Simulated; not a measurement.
# Cu2O (Cuprite, Pn-3m): zone-centre modes under pressure, part 3 of 3

Aim: how do the optical modes of Cu2O (Cuprite, Pn-3m) move with volume?

DFT LDA, scalar-relativistic, plane waves, PAW; PAW set soft_1.

So far, mean static dielectric tensor (ions relaxed, fixed cell): step 5 (modes at rest) 10.9.

The database entry behind the starting cell differs from later determinations by our own check (0.1 to 0.3 % short, probably kX units), so it need not match the best structure at ambient conditions.

**7. Modes of this member: 1.06 times the volume at rest**

The zone-centre modes follow for 1.06 times the volume at rest, with the response to a field.

File input.yaml:

```yaml
crystal:
  lattice:
    - [4.2464784584, 0.0, 0.0]
    - [0.0, 4.2464784584, 0.0]
    - [0.0, 0.0, 4.2464784584]
  atoms:
    - { symbol: O, position: [0.0, 0.0, 0.0] }
    - { symbol: O, position: [0.5, 0.5, 0.5] }
    - { symbol: Cu, position: [0.25, 0.25, 0.25] }
    - { symbol: Cu, position: [0.25, 0.75, 0.75] }
    - { symbol: Cu, position: [0.75, 0.75, 0.25] }
    - { symbol: Cu, position: [0.75, 0.25, 0.75] }
kpoints:
  mp_grid: { grid: [8, 8, 8] }
hamiltonian:
  xc: lda
  pseudopotentials: { kind: paw, paw: { folder: soft_1 }, xc_functional: pbe }
scf:
  occupations: { method: fixed }
output:
  eigenvalues: true
phonons:
  method: dfpt
  dielectric: true
  rigid_motions: translations
```

On the command line:

```sh
$ dft run input.yaml --threads 8 --pin off --max-ram 16384MiB --backend cpu --events-out ev --progress --plain --runs-dir out
```

Numbers of over 12 decimals in the logs are rounded to 6 here.

Output:

```text
[...]
Crystal: 6 atoms, lattice volume = 76.575 Å³
Basis set: ecut = 420 eV, 1503 PW (Γ), exchange–correlation on 60×60×60 points (8 copies of the dense FFT grid, shifted against one another)
Bands: 53, of which v1, the nominal top of the filled ones, is band 44 counted from 1 (43 counted from 0)
Symmetry: 48 space group operations
k-points: 150 of 512 (irreducible under 2 space group operations, time reversal used)
[...]
SCF iter   1: F=—  HF=-27330.993754 eV  |F-HF|=—  |Δ(HF+E_count)|=         —  Δρ=9.11e-2  dr2=3.38e0  ethr=3.10e-3  ⟨swp⟩=4.0  Hψ=21591  notcnv=0  defer=722
[...]
SCF iter  13: F=-27330.538770 eV  HF=-27330.538770 eV  |F-HF|=1.09e-11  |Δ(HF+E_count)|=  1.82e-11  Δρ=9.96e-8  dr2=5.10e-12  ethr=1.00e-12  ⟨swp⟩=4.9  Hψ=31565  notcnv=0
SCF 1 converged in 13 iterations: F = -27330.538770 eV  dr2 = 5.10e-12
[...]
Bands: 45, of which v1, the nominal top of the filled ones, is band 44 counted from 1 (43 counted from 0)
k-points: 35
[...]
Eigensolver: Dense (35 Hₖ)
SCF iter   1: F=—  HF=-27330.467430 eV  |F-HF|=—  |Δ(HF+E_count)|=         —  Δρ=3.87e-4  dr2=2.95e-5  ethr=1.00e-1
[...]
SCF iter   6: F=-27330.467431 eV  HF=-27330.467431 eV  |F-HF|=1.73e-8  |Δ(HF+E_count)|=   5.51e-7  Δρ=8.55e-6  dr2=4.24e-8  ethr=1.74e-10
SCF 1 converged in 6 iterations: F = -27330.467431 eV  dr2 = 4.24e-8
[...]
SCF converged after 13 iterations
Free energy (F): -27330.538770 eV
[...]
Internal energy: -27330.538770 eV  (E = F + TS)
E sigma→0 (E₀):  -27330.538770 eV
Fermi energy:    10.427780 eV
[...]
--- Band table (eV; the first three rows and the last of 150) ---
  k-point 0: bands = [... 40 lower, 8.8567, 10.4278, 10.4278, 10.4278, 10.9852, 11.6058, 11.6058, 18.3347, ... 5 higher]
  k-point 1: bands = [... 40 lower, 8.8413, 9.8215, 10.3876, 10.3876, 11.1226, 11.8643, 12.2560, 18.0195, ... 5 higher]
  k-point 2: bands = [... 40 lower, 8.8644, 9.0369, 10.2724, 10.2724, 11.5144, 12.5370, 13.0134, 17.3998, ... 5 higher]
  k-point 149: bands = [... 40 lower, 9.3995, 9.8544, 9.8544, 9.8544, 12.8370, 12.8370, 12.8370, 15.3038, ... 5 higher]
[...]
ASR residual: 6.141e-5 → 0.000e0 eV/Å²; symmetrization residual: 1.578e-6 eV/Å²
  ASR residual per site (eV/Å²): 5.30e-5 5.30e-5 6.14e-5 6.14e-5 6.14e-5 6.14e-5
[...]
ε∞ (high-frequency dielectric tensor):
        9.203339     0.000000    -0.000000
        0.000000     9.203339     0.000000
       -0.000000     0.000000     9.203339
  ε⁰ (static dielectric tensor: ions relaxed, cell fixed):
       10.027689     0.000000     0.000000
        0.000000    10.027689     0.000000
        0.000000     0.000000    10.027689
  ε⁰ − ε∞ (ionic part):
        0.824350     0.000000     0.000000
        0.000000     0.824350     0.000000
        0.000000     0.000000     0.824350
[...]
Born effective charges Z* (e; rows j = field, columns β = displacement):
    site 0:
        -1.63654    0.00000   -0.00000
        -0.00000   -1.63654    0.00000
        -0.00000    0.00000   -1.63654
    site 1:
        -1.63654    0.00000   -0.00000
        -0.00000   -1.63654   -0.00000
        -0.00000    0.00000   -1.63654
    site 2:
         0.81827    0.39104    0.39104
         0.39104    0.81827    0.39104
         0.39104    0.39104    0.81827
    site 3:
         0.81827   -0.39104   -0.39104
        -0.39104    0.81827    0.39104
        -0.39104    0.39104    0.81827
    site 4:
         0.81827    0.39104   -0.39104
         0.39104    0.81827   -0.39104
        -0.39104   -0.39104    0.81827
    site 5:
         0.81827   -0.39104    0.39104
        -0.39104    0.81827   -0.39104
         0.39104   -0.39104    0.81827
  Z* charge neutrality: 1.355e-3 e pre-enforcement
[...]
optical modes at Γ without the LO–TO term, one row a degenerate level:
      ω (cm⁻¹)  modes    IR ((D/Å)²/amu)
         70.12      3             0.0000
         78.40      2             0.0000
        157.56      3             0.4575
        338.18      1             0.0000
        508.13      3             0.0000
        619.06      3            26.9644
  optical modes at Γ + LO–TO along q̂ = [1.0000, 0.0000, 0.0000]:
      ω (cm⁻¹)  modes    IR ((D/Å)²/amu)
         70.12      3             0.0000
         78.40      2             0.0000
        157.56      2             0.3050
        158.91      1             0.1317
        338.18      1             0.0000
        508.13      3             0.0000
        619.06      2            17.9763
[...]
optical modes at Γ + LO–TO along q̂ = [0.0000, 1.0000, 0.0000]:
      ω (cm⁻¹)  modes    IR ((D/Å)²/amu)
[...]
338.18      1             0.0000
        508.13      3             0.0000
        619.06      2            17.9763
        640.68      1             9.0089
  optical modes at Γ + LO–TO along q̂ = [0.0000, 0.0000, 1.0000]:
      ω (cm⁻¹)  modes    IR ((D/Å)²/amu)
         70.12      3             0.0000
         78.40      2             0.0000
        157.56      2             0.3050
        158.91      1             0.1317
        338.18      1             0.0000
        508.13      3             0.0000
        619.06      2            17.9763
        640.68      1             9.0089
```

Wall time 57 s (8 threads of AMD EPYC 7B13 (Zen 3), shared host); peak memory 2.6 GiB; 6.4 min of CPU time.

This step gave:

* sum-rule residual before enforcement: 6.14e-5 eV/Å²
* miss of the charge sum rule: 0.001355 e
* estimated error of the dielectric tensor: 0.03109
* estimated error of the Born charges: 0.01976 e
* highest optical mode at the zone centre (no LO-TO term): 619.1 cm⁻¹
* lowest optical zone-centre mode: 70.12 cm⁻¹
* mean high-frequency dielectric constant: 9.203
* largest Born charge (third of the trace): -1.637 e
* mean static dielectric constant: 10.03
* top of the zone-centre spectrum with the field: 640.7 cm⁻¹

Without the LO-TO term. Patterns of degenerate modes are one choice out of their space. The modes at Γ (shares of kinetic energy by element, %):

| mode | frequency (cm⁻¹) | symmetry | O % | Cu % |
| --- | --- | --- | --- | --- |
| 1 | 0.0 | acoustic | 11 | 89 |
| 2 | 0.0 | acoustic | 11 | 89 |
| 3 | 0.0 | acoustic | 11 | 89 |
| 4 | 70.1 | T2u | 0 | 100 |
| 5 | 70.1 | T2u | 0 | 100 |
| 6 | 70.1 | T2u | 0 | 100 |
| 7 | 78.4 | Eu | 0 | 100 |
| 8 | 78.4 | Eu | 0 | 100 |
| 9 | 157.6 | T1u | 11 | 89 |
| 10 | 157.6 | T1u | 11 | 89 |
| 11 | 157.6 | T1u | 11 | 89 |
| 12 | 338.2 | A2u | 0 | 100 |
| 13 | 508.1 | T2g | 100 | 0 |
| 14 | 508.1 | T2g | 100 | 0 |
| 15 | 508.1 | T2g | 100 | 0 |
| 16 | 619.1 | T1u | 78 | 22 |
| 17 | 619.1 | T1u | 78 | 22 |
| 18 | 619.1 | T1u | 78 | 22 |

Transverse modes. Infrared lines, with heights relative to the strongest:

| position (cm⁻¹) | label | relative intensity |
| --- | --- | --- |
| 70 | T2u | 0.0 |
| 78 | Eu | 0.0 |
| 158 | T1u | 1.7 |
| 338 | A2u | 0.0 |
| 508 | T2g | 0.0 |
| 619 | T1u | 100 |

Without the LO-TO term the lowest optical mode is real, 70.1 cm⁻¹, and the highest lies at 619.1 cm⁻¹.

The log warns of the k mesh: “the force constants stand on the 8×8×8 k-mesh, whose period is 9.51 times the interband length at k = (0.0000, 0.0000, 0.0000), direct gap 0.557 eV, under 14: take them and everything formed from them as unconverged”. So the frequencies of this run count as unconverged too.

**8. Ground state of a member: 0.9 times the volume at rest**

The cell is set to 0.9 times the volume at rest; symmetry leaves nothing else free, so this is a single point.

input.yaml, the sections that differ from step 7:

```yaml
crystal:
  lattice:
    - [4.0210654313, 0.0, 0.0]
    - [0.0, 4.0210654313, 0.0]
    - [0.0, 0.0, 4.0210654313]
  atoms:
    - { symbol: O, position: [0.0, 0.0, 0.0] }
    - { symbol: O, position: [0.5, 0.5, 0.5] }
    - { symbol: Cu, position: [0.25, 0.25, 0.25] }
    - { symbol: Cu, position: [0.25, 0.75, 0.75] }
    - { symbol: Cu, position: [0.75, 0.75, 0.25] }
    - { symbol: Cu, position: [0.75, 0.25, 0.75] }
scf:
  occupations: { method: gaussian, width: 0.02 }
output:
  forces: true
  stress: true
  eigenvalues: true
# kpoints, hamiltonian: as in step 7
# phonons: removed
```

Output:

```text
[...]
Crystal: 6 atoms, lattice volume = 65.016 Å³
Basis set: ecut = 420 eV, 1309 PW (Γ)
Bands: 53, of which v1, the nominal top of the filled ones, is band 44 counted from 1 (43 counted from 0)
Symmetry: 48 space group operations
[...]
k-points: 35 of 512
[...]
k-point 0: bands = [... 40 lower, 11.5088, 13.5244, 13.5244, 13.5244, 14.0713, 14.0713, 14.5450, 22.4434, ... 4 higher]
  k-point 1: bands = [... 40 lower, 11.4877, 12.5575, 13.4731, 13.4731, 14.4055, 14.6843, 15.1198, 22.0454, ... 4 higher]
  k-point 2: bands = [... 40 lower, 11.5157, 11.6020, 13.3251, 13.3251, 15.0799, 15.2277, 16.1808, 20.7417, ... 4 higher]
  k-point 34: bands = [... 40 lower, 12.3260, 12.7959, 12.7959, 12.7959, 15.6473, 15.6473, 15.6473, 19.0096, ... 4 higher]
[key lines of the parts left out:]
SCF converged after 9 iterations
Free energy (F): -27330.240600 eV
Fermi energy:    13.798009 eV
P = ⅓ Tr σ = 19.8666 GPa (198.666 kbar)
```

It took 1.2 s on 8 threads; peak memory 0.55 GiB.

This step gave:

```
pressure          : 19.87 GPa
gap on the k-mesh : 0.5469 eV
volume per atom   : 10.84 Å³
```

The forces vanish by symmetry, at a pressure of 19.87 GPa.

**9. Modes of this member: 0.9 times the volume at rest**

The zone-centre modes follow for 0.9 times the volume at rest, with the response to a field.

input.yaml, as its differences from that of step 8:

```diff
@@ -18,6 +18,8 @@
 scf:
-  occupations: { method: gaussian, width: 0.02 }
+  occupations: { method: fixed }
 output:
-  forces: true
-  stress: true
   eigenvalues: true
+phonons:
+  method: dfpt
+  dielectric: true
+  rigid_motions: translations
```

Output:

```text
[...]
Crystal: 6 atoms, lattice volume = 65.016 Å³
Basis set: ecut = 420 eV, 1309 PW (Γ), exchange–correlation on 60×60×60 points (8 copies of the dense FFT grid, shifted against one another)
Bands: 53, of which v1, the nominal top of the filled ones, is band 44 counted from 1 (43 counted from 0)
Symmetry: 48 space group operations
k-points: 150 of 512 (irreducible under 2 space group operations, time reversal used)
[...]
optical modes at Γ + LO–TO along q̂ = [1.0000, 0.0000, 0.0000]:
      ω (cm⁻¹)  modes    IR ((D/Å)²/amu)
[...]
optical modes at Γ + LO–TO along q̂ = [0.0000, 1.0000, 0.0000]:
      ω (cm⁻¹)  modes    IR ((D/Å)²/amu)
[...]
optical modes at Γ + LO–TO along q̂ = [0.0000, 0.0000, 1.0000]:
      ω (cm⁻¹)  modes    IR ((D/Å)²/amu)
[...]
449.41      1             0.0000
        660.74      3             0.0000
        809.45      2            20.6632
        826.11      1            10.3907
[key lines of the parts left out:]
SCF converged after 12 iterations
Free energy (F): -27330.240601 eV
Fermi energy:    13.524420 eV
```

It took 55 s on 8 threads; peak memory 2.3 GiB.

Numbers from this step:

```yaml
sum_rule_residual_before_enforcement: 5.76e-5 eV/Å²
miss_of_the_charge_sum_rule: 3.41e-4 e
estimated_error_of_the_dielectric_tensor: 0.05644
estimated_error_of_the_born_charges: 0.01959 e
highest_optical_mode_at_the_zone_centre_no_lo_to_term: 809.5 cm⁻¹
lowest_optical_zone_centre_mode: 42.43 cm⁻¹
mean_high_frequency_dielectric_constant: 12.47
largest_born_charge_third_of_the_trace: -1.822 e
mean_static_dielectric_constant: 14.48
top_of_the_zone_centre_spectrum_with_the_field: 826.1 cm⁻¹
```

Without the LO-TO term. Patterns of degenerate modes are one choice out of their space. The modes at Γ (shares of kinetic energy by element, %):

```csv
mode,frequency (cm⁻¹),symmetry,O %,Cu %
1,0.0,acoustic,11,89
2,0.0,acoustic,11,89
3,0.0,acoustic,11,89
4,42.4,T2u,0,100
5,42.4,T2u,0,100
6,42.4,T2u,0,100
7,95.6,Eu,0,100
8,95.6,Eu,0,100
9,127.1,T1u,15,85
10,127.1,T1u,15,85
11,127.1,T1u,15,85
12,449.4,A2u,0,100
13,660.7,T2g,100,0
14,660.7,T2g,100,0
15,660.7,T2g,100,0
16,809.5,T1u,74,26
17,809.5,T1u,74,26
18,809.5,T1u,74,26
```

Transverse modes. Lines of the infrared spectrum (strongest = 100):

| position (cm⁻¹) | label | relative intensity |
| --- | --- | --- |
| 42 | T2u | 0.0 |
| 96 | Eu | 0.0 |
| 127 | T1u | 7.1 |
| 449 | A2u | 0.0 |
| 661 | T2g | 0.0 |
| 809 | T1u | 100 |

Without the LO-TO term the lowest optical mode is real, 42.4 cm⁻¹, and the highest lies at 809.5 cm⁻¹.

The log warns of the k mesh: “the force constants stand on the 8×8×8 k-mesh, whose period is 7.40 times the interband length at k = (0.0000, 0.0000, 0.0000), direct gap 0.547 eV, under 14: take them and everything formed from them as unconverged”. So the frequencies of this run count as unconverged too.

**10. The series together**

The members are set side by side, also those not shown above.

Each row is one cell with its response, relaxed at fixed volume as far as symmetry leaves anything free; energies are extrapolated to zero smearing, and E0 is that at rest; shape and atoms are relaxed in each cell where symmetry leaves them free. State of the crystal along the series:

| volume ratio | V (Å³/atom) | pressure (GPa) | E - E0 (meV/atom) | gap on mesh (eV) | ε∞ | ε0 | largest Born charge in size, a third of the trace (e) | top mode with the field, highest of q along x, y and z (cm⁻¹) |
| --- | --- | --- | --- | --- | --- | --- | --- | --- |
| 0.9 | 10.84 | 19.87 | 67.52 | 0.5469 | 12.47 | 14.48 | 1.822 | 826.1 |
| 0.92 | 11.08 | 14.93 | 41.45 | 0.6392 | 11.7 | 13.34 | 1.785 | 799.5 |
| 0.94 | 11.32 | 10.53 | 22.37 | 0.7267 | 11.11 | 12.5 | 1.755 | 773.9 |
| 0.96 | 11.56 | 6.607 | 9.561 | 0.8105 | 10.64 | 11.86 | 1.729 | 749.2 |
| 0.98 | 11.8 | 3.112 | 2.31 | 0.762 | 10.26 | 11.33 | 1.706 | 725.6 |
| 0.99 | 11.92 | 1.509 | 0.5687 | 0.7337 | 10.09 | 11.11 | 1.695 | 714.2 |
| 1 | 12.04 | -0.003995 | 0 | 0.7063 | 9.916 | 10.9 | 1.684 | 703 |
| 1.02 | 12.28 | -2.783 | 2.175 | 0.6539 | 9.648 | 10.56 | 1.666 | 681.3 |
| 1.04 | 12.52 | -5.262 | 8.229 | 0.6043 | 9.411 | 10.27 | 1.651 | 660.6 |
| 1.06 | 12.76 | -7.471 | 17.82 | 0.5574 | 9.203 | 10.03 | 1.637 | 640.7 |

Without the LO-TO term; each mode is tracked from rest by its pattern, and modes that stay within 0.3 cm⁻¹ of each other stand once; shape and atoms are relaxed in each cell where symmetry leaves them free. Optical modes along the series:

```csv
V (Å³/atom),mode 4 T2u (cm⁻¹),mode 7 Eu (cm⁻¹),mode 9 T1u (cm⁻¹),mode 12 A2u (cm⁻¹),mode 13 T2g (cm⁻¹),mode 16 T1u (cm⁻¹)
10.84,42.43,95.59,127.1,449.4,660.7,809.5
11.08,48.51,92.92,134.5,433.4,638.7,782
11.32,53.32,90.4,140.5,418.1,617.5,755.7
11.56,57.33,88.03,145.3,403.4,597.2,730.4
11.8,60.73,85.86,149.1,389.2,577.8,706.2
11.92,62.22,84.81,150.7,382.4,568.4,694.5
12.04,63.6,83.8,152.2,375.7,559.2,683
12.28,66.06,81.86,154.5,362.7,541.5,660.8
12.52,68.25,80.09,156.3,350.2,524.4,639.5
12.76,70.12,78.4,157.6,338.2,508.1,619.1
```

From cubic fits (parabolas where under five rows exist) of ln ω and P against ln V through the rows within about 4 % of rest: γ = −d ln ω / d ln V and dω/dP = γ ω / B. Slopes at rest:

```csv
mode,fitted frequency at rest (cm⁻¹),Grüneisen parameter γ,dω/dP (cm⁻¹/GPa)
mode 4 T2u,63.6,-2.08,-0.9
mode 7 Eu,83.8,1.2,0.68
mode 9 T1u,152.2,-0.88,-0.91
mode 12 A2u,375.7,1.77,4.51
mode 13 T2g,559.2,1.62,6.18
mode 16 T1u,683,1.66,7.72
```

**11. Outcome**

```json
{
  "members": "10",
  "highest optical mode at the zone centre (no LO-TO term), at rest": "683 cm⁻¹",
  "bulk modulus at rest": "147 GPa",
  "mode 9 T1u, γ": "-0.88",
  "mode 12 A2u, γ": "1.77",
  "mode 13 T2g, γ": "1.62",
  "mode 16 T1u, γ": "1.66"
}
```

**Reading.** The series spans -7.5 to 19.9 GPa, and the slope at rest gives a bulk modulus of 147 GPa. Among the modes in the table of slopes γ runs from -2.08 (mode 4 T2u) to 1.77 (mode 12 A2u). A negative γ means that the mode softens under pressure. ε∞ is 9.92 at rest, with d ln ε∞ / d ln V = -1.53. One k mesh and one cutoff serve the ground states and modes of all volumes; the field response picks its own mesh. With the field response the log warns that the k mesh is coarse for the force constants too, so the frequencies are to be taken as unconverged. These are harmonic frequencies at zero temperature: anharmonic shifts, linewidths and thermal expansion are left out. The PAW files were made for PBE; the program adapts parts of them to the functional of the run, but their partial waves stay those of PBE, an approximation that was not tested in this session. Only the zone centre was solved, so an instability at another wavevector cannot show here.

[Logs are printed without paths, hosts, clocks, repeated set-up lines and the standing remarks that a program may print on its own settings, such as how far it seeks lower states.]

[Hosts, paths, dates, database ids (printed as entryN), source tags and the programs' standing remarks are cut or masked in the printed files.]
